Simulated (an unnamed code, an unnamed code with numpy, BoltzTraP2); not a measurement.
# Strain and the band edges of LiLuO2, part 2 of 2

What does a small strain do to the gap and valleys of LiLuO2? The cell was relaxed beforehand at this level; its volume lies 2.7 % under that of the starting entry.

unnamed code; DFT PBEsol, scalar-relativistic, plane waves, PAW.

So far. Step 5 (Strained cell: uniform, -0.5 %): The pressure is 1.62 GPa.

### Step 8. Strained cell: along z, +0.5 % (continued)

From the run's Fermi level; bands 1 to 20 are filled. Levels at the listed points:

```csv
k1,k2,k3,band 18 (eV),band 19 (eV),band 20 (eV),band 21 (eV),band 22 (eV),band 23 (eV)
0,0.5,0.5,-3.622,-2.774,-2.593,2.043,5.669,5.808
0.5,0,0.5,-3.622,-2.774,-2.593,2.043,5.669,5.808
0.5,0.5,0,-3.622,-2.774,-2.593,2.043,5.669,5.808
0,0,0,-2.119,-2.119,-2.043,2.386,4.329,4.329
0,0,0,-2.119,-2.119,-2.043,2.386,4.329,4.329
```

### Step 9. Strained cell: along z, -0.5 %

The same strain reversed: the difference of the two runs gives the linear term.

input.yaml

```yaml
crystal:
  lattice:
    - [1.6251243478, 0.9382659797, 4.9410041067]
    - [-1.6251243478, 0.9382659797, 4.9410041067]
    - [0.0, -1.8765319593, 4.9410041067]
  atoms:
    - { symbol: Li, position: [1.0, 0.0, 0.0] }
    - { symbol: Lu, position: [0.5, 0.5, 0.5] }
    - { symbol: O, position: [0.2453659093, 0.2453659093, 0.2453659093] }
    - { symbol: O, position: [0.7546340907, 0.7546340907, 0.7546340907] }
kpoints:
  mp_grid: { grid: [6, 6, 6] }
hamiltonian:
  xc: pbesol
scf:
  occupations: { method: gaussian, width: 0.01 }
  n_extra_bands: 7
output:
  forces: true
  stress: true
  eigenvalues: true
  eigenstates:
    kpoints:
      - [0.0, 0.5, 0.5]
      - [0.5, 0.0, 0.5]
      - [0.5, 0.5, 0.0]
      - [0.0, 0.0, 0.0]
      - [0.0, 0.0, 0.0]
  write_potential: true
  volumetric_format: npy
relax:
  adjacent_minimum: "off"
  f_tol: 0.002
  max_steps: 30
```

Started as:

```
> dft run input.yaml --threads 2 --pin off --max-ram 5120MiB --backend cpu --events-out ev --progress --plain --runs-dir out
```

Numbers of over 12 decimals in the logs are rounded to 6 here.

Output:

```text
[...]
Crystal: 4 atoms, lattice volume = 45.204 Å³
Basis set: ecut = 420 eV, 887 PW (Γ), FFT grids on a1−a2, a2, −a2+a3, exchange–correlation on 48×72×48 points (8 copies of the dense FFT grid, shifted against one another)
Bands: 27, of which v1, the nominal top of the filled ones, is band 20 counted from 1 (19 counted from 0)
Symmetry: 12 space group operations
[...]
--- Relaxed structure (3 steps of the walk, 3 accepted, 0 SCFs on fresh bases) ---
  F+E_penalty+E_count = -15942.75245330 eV   max|allowed force component| = 9.495e-5 eV/Å
  atoms:
    - { symbol: Li, position: [1.000000, 0.0, 0.0] }
    - { symbol: Lu, position: [0.5, 0.5, 0.500000] }
    - { symbol: O, position: [0.245625, 0.245625, 0.245625] }
    - { symbol: O, position: [0.754375, 0.754375, 0.754375] }
[key lines of the parts left out:]
SCF converged after 5 iterations
Free energy (F): -15942.752453 eV
Fermi energy:    12.150442 eV
P = ⅓ Tr σ = 0.3434 GPa (3.434 kbar)
```

Wall time 4.2 s (2 threads of Arm Neoverse V2, shared host); peak memory 0.35 GiB; 8 s of CPU time.

From the run's Fermi level; bands 1 to 20 are filled. Levels at the listed points:

```csv
k1,k2,k3,band 18 (eV),band 19 (eV),band 20 (eV),band 21 (eV),band 22 (eV),band 23 (eV)
0,0.5,0.5,-3.609,-2.801,-2.587,2.026,5.73,5.795
0.5,0,0.5,-3.609,-2.801,-2.587,2.026,5.73,5.795
0.5,0.5,0,-3.609,-2.801,-2.587,2.026,5.73,5.795
0,0,0,-2.134,-2.134,-2.026,2.431,4.308,4.308
0,0,0,-2.134,-2.134,-2.026,2.431,4.308,4.308
```

### Step 10. Deformation potentials

Levels of different cells share no zero. Differences between bands need none; single edges are taken against a deep semicore band.

This step: DFT PBEsol, scalar-relativistic, plane waves, PAW (unnamed code with numpy post-processing).

Numbers from this step:

- modulus for uniform scaling (Voigt): 104.5 GPa
- conduction volume potential: 4.571 eV, from the deepest semicore band
- valence volume potential: 0.212 eV, from the deepest semicore band
- longitudinal constants: 262.5, 262.5, 131.7 GPa, along x, y and z of the run's Cartesian frame, ions relaxed
- effective acoustic potentials: 4.6, 1.95 eV, electrons and holes, as the scattering model takes them: the volume part, with a shear part where a uniaxial potential or b and d were obtained; below cubic symmetry the r.m.s. over the strain directions that were run, each counted once
- bulk modulus: 90.7 GPa
- volume deformation potential of the gap: 4.359 eV, dE_gap/dlnV
- pressure coefficient of the gap: -44.1 meV/GPa

Central differences at +-0.005; hydro per unit volume strain; mean over a degenerate set; potential at the nuclei: smooth potential under a Gaussian of 0.2 Å, mean over atoms; neither reference gives absolute potentials. Deformation, by row:

```csv
strain,band,point,kx (Å⁻¹),ky (Å⁻¹),kz (Å⁻¹),"dE/d(strain), from the electrostatic potential at the nuclei (eV)",the same from the deepest semicore band (eV),lowest branch less the mean (eV),highest branch less the mean (eV)
hydro,conduction,F,0.967,0.558,-0.422,-,4.571,-,-
hydro,conduction,Γ,0,0,0,-,-5.756,-,-
hydro,valence,Γ,0,0,0,-,0.212,-,-
xx,conduction,F,0.967,0.558,-0.422,-,5.601,-,-
xx,conduction,F,0,-1.116,-0.422,-,7.786,-,-
xx,conduction,Γ,0,0,0,-,-6.072,-,-
xx,valence,Γ,0,0,0,-,1.464,-,-
zz,conduction,F,0.967,0.558,-0.422,-,1.053,-,-
zz,conduction,Γ,0,0,0,-,-5.117,-,-
zz,valence,Γ,0,0,0,-,-2.332,-,-
```

One per cent more volume, by uniform scaling, moves the gap of 4.07 eV by +44 meV.

### Step 11. Outcome

```
modulus for uniform scaling (Voigt)     : 104.5 GPa
conduction volume potential             : 4.571 eV, from the deepest semicore band
valence volume potential                : 0.212 eV, from the deepest semicore band
longitudinal constants                  : 262.5, 262.5, 131.7 GPa, along x, y and z of the run's Cartesian frame, ions relaxed
effective acoustic potentials           : 4.6, 1.95 eV, electrons and holes, as the scattering model takes them: the volume part, with a shear part where a uniaxial potential or b and d were obtained; below cubic symmetry the r.m.s. over the strain directions that were run, each counted once
bulk modulus                            : 90.7 GPa
volume deformation potential of the gap : 4.359 eV, dE_gap/dlnV
pressure coefficient of the gap         : -44.1 meV/GPa
```

In words: The gap changes by 4.36 eV per unit of uniform volume strain, and by -44 meV per GPa of hydrostatic pressure. Uniform shrinking of the cell narrows the gap. Pressure strains the axes unevenly, so the pressure coefficient follows from the strain along each axis and is not the volume potential over the bulk modulus. Differences between bands need no reference. Shifts of a single edge depend on the reference, and the one used here is not absolute. Spin–orbit coupling is left out, which can shift and split bands of the heavier elements. Heavy hole masses rest on level differences of a few meV, which the changing plane-wave count disturbs at this cutoff; they can be off by a quarter. Below cubic symmetry pressure strains the axes unequally, so the pressure coefficient is built from the potentials along the axes and differs from −a/B.

[Launcher and loader lines and one remark on files are left out of these logs.]

[Logs are printed without paths, hosts, clocks, repeated set-up lines and the standing remarks that a program may print on its own settings, such as how far it seeks lower states.]

[Hosts, paths, dates, database ids (printed as entryN), source tags and the programs' standing remarks are cut or masked in the printed files.]
